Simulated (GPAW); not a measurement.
Consider Cu2GeS3 (Cc).

```
Ge Cu S
1.0
     3.20889   -5.60147    0.00000
     3.20889    5.60147    0.00000
    -2.10434    0.00000    6.08623
Ge Cu S
2 4 6
Cartesian
  3.2847 -0.9795 2.3079
  2.2326 0.9795 5.3510
  3.2267 2.7789 2.1925
  -0.0158 0.9522 2.1912
  2.1745 -2.7789 5.2356
  -1.0680 -0.9522 5.2343
  2.1427 0.9216 3.0038
  1.0906 -0.9216 6.0470
  1.1381 -4.6556 5.9936
  2.1903 4.6556 2.9504
  1.1149 2.7686 6.0084
  2.1671 -2.7686 2.9653
```

Absorber: atom 3, with 2 S at 2.27 Å, 1 S at 2.28 Å and 1 S at 2.30 Å (tetrahedral, site symmetry 1). Method: GPAW, LDA, excited-electron core hole (neutral cell), 12-atom cell with 6.4 Å between holes, 3×3×3 k points, dipole transitions, Gaussian full width 1.55 eV up to 4 eV, rising linearly to 3.5 eV at 25 eV.

**Question.** What does the Cu K edge look like?

Main maxima up to 29 eV above the zero (height): 5.0 eV (1.49), 8.8 eV (1.05), 12.0 eV (1.16) and 17.0 eV (1.21). A K edge sees empty p states on the absorber. The total-energy difference is 8991.72 eV. One term is added: -29.79 eV, since the hole is spin-paired here and a spin-polarised one costs that much less in the free atom (computed apart). The photon energy is then 8961.93 eV. The tabulated edge of the element is 8979 eV. The functional leaves an error in such absolute values: in the free atom LDA prices this hole 18.3 eV below PBE (computed apart), and PBE is itself good to a few eV.

The Cu K spectrum (energy from the lowest empty level; intensity scaled to a mean of 1 over the first 20 eV; polarised curves are means over the symmetry-equivalent atoms):

```csv
E (eV),isotropic,ε ∥ x,ε ∥ y,ε ∥ z
-2.0,0.00,0.00,0.00,0.00
-1.5,0.00,0.00,0.00,0.00
-1.0,0.01,0.01,0.02,0.01
-0.5,0.04,0.02,0.06,0.04
0.0,0.09,0.06,0.12,0.08
0.5,0.15,0.14,0.18,0.15
1.0,0.24,0.24,0.25,0.24
1.5,0.34,0.34,0.33,0.34
2.0,0.42,0.41,0.42,0.42
2.5,0.52,0.53,0.54,0.49
3.0,0.69,0.73,0.72,0.60
3.5,0.94,1.03,0.96,0.82
4.0,1.21,1.32,1.21,1.11
4.5,1.42,1.50,1.38,1.37
5.0,1.49,1.52,1.47,1.48
5.5,1.41,1.37,1.43,1.44
6.0,1.24,1.14,1.27,1.31
6.5,1.06,0.96,1.07,1.13
7.0,0.94,0.90,0.95,0.98
7.5,0.93,0.93,0.94,0.92
8.0,0.99,1.01,0.99,0.96
8.5,1.04,1.06,1.02,1.04
9.0,1.04,1.05,1.00,1.06
9.5,0.98,0.99,0.96,1.00
10.0,0.93,0.92,0.94,0.94
10.5,0.95,0.92,0.99,0.94
11.0,1.03,1.00,1.09,1.00
11.5,1.12,1.11,1.17,1.08
12.0,1.16,1.17,1.17,1.13
12.5,1.14,1.15,1.12,1.14
13.0,1.09,1.10,1.05,1.11
13.5,1.05,1.05,1.04,1.07
14.0,1.05,1.04,1.06,1.04
14.5,1.07,1.06,1.10,1.04
15.0,1.10,1.10,1.13,1.06
15.5,1.13,1.14,1.15,1.11
16.0,1.17,1.17,1.16,1.17
16.5,1.20,1.20,1.18,1.21
17.0,1.21,1.21,1.18,1.23
17.5,1.20,1.21,1.17,1.22
18.0,1.18,1.19,1.15,1.19
18.5,1.16,1.17,1.14,1.16
19.0,1.14,1.15,1.13,1.14
19.5,1.13,1.13,1.12,1.13
20.0,1.12,1.11,1.11,1.12
20.5,1.10,1.10,1.10,1.10
21.0,1.08,1.08,1.07,1.09
21.5,1.06,1.05,1.05,1.07
22.0,1.03,1.03,1.02,1.04
22.5,1.01,1.00,1.01,1.02
23.0,0.99,0.98,0.99,1.00
23.5,0.98,0.97,0.98,0.97
24.0,0.96,0.96,0.98,0.95
24.5,0.95,0.96,0.97,0.94
25.0,0.95,0.96,0.96,0.93
25.5,0.95,0.97,0.96,0.94
26.0,0.97,0.98,0.96,0.96
26.5,0.98,0.99,0.98,0.98
27.0,1.00,1.00,1.00,1.00
27.5,1.03,1.02,1.03,1.02
28.0,1.06,1.04,1.07,1.05
28.5,1.09,1.07,1.12,1.09
29.0,1.14,1.11,1.17,1.14
29.5,1.18,1.15,1.21,1.19
30.0,1.22,1.20,1.23,1.24
```

The script folds with a Gaussian, whereas the core hole's own line is a Lorentzian, so the onset is too steep and the first peak too high. The unit cell's mesh shows no gap over 0.35 eV. That is right for a metallic compound; for a small-gap or correlated insulator it would be the fault of the functional or of the assumed magnetic order, and the hole would be screened too well. The crystal has 2 inequivalent Cu sites and not all are shown here, while a measurement adds them all. The holes are only 6.4 Å apart, so the shape is probably not converged with cell size; no larger cell was run here. The mesh is coarse (0.39 Å⁻¹ between points), so small maxima may be mesh ripples. The structure is a computed Materials Project entry and may be a hypothetical form.

What the underlying runs cost (GPAW, LDA, Cu2GeS3, 12 atoms, k-mesh 3×3×3, cutoff 430 eV), all on 4 MPI ranks of AMD EPYC 9R45 (Zen 5), shared host:

| run | spectrum's k-mesh | empty bands | core hole | wall time |
| --- | --- | --- | --- | --- |
| SCF | – | – | – | 14 s |
| core-level spectrum | 3×3×3 | 133 | XCH | 32 s |

[Banner, clock and machine lines of the logs are left out without a mark of their own.]

[Logs are printed without paths, hosts, clocks, repeated set-up lines and the standing remarks that a program may print on its own settings, such as how far it seeks lower states.]

[Hosts, paths, dates, database ids (printed as entryN), source tags and the programs' standing remarks are cut or masked in the printed files.]

[Lists of maxima count a maximum above −3 eV only where it reaches 4 % of the highest in the window and stands out from its surroundings by 2 % of it (1.5 % where it reaches 55 %); shoulders and weaker maxima are passed over, and of the rest the first, up to two pre-edge ones and the few strongest are named.]
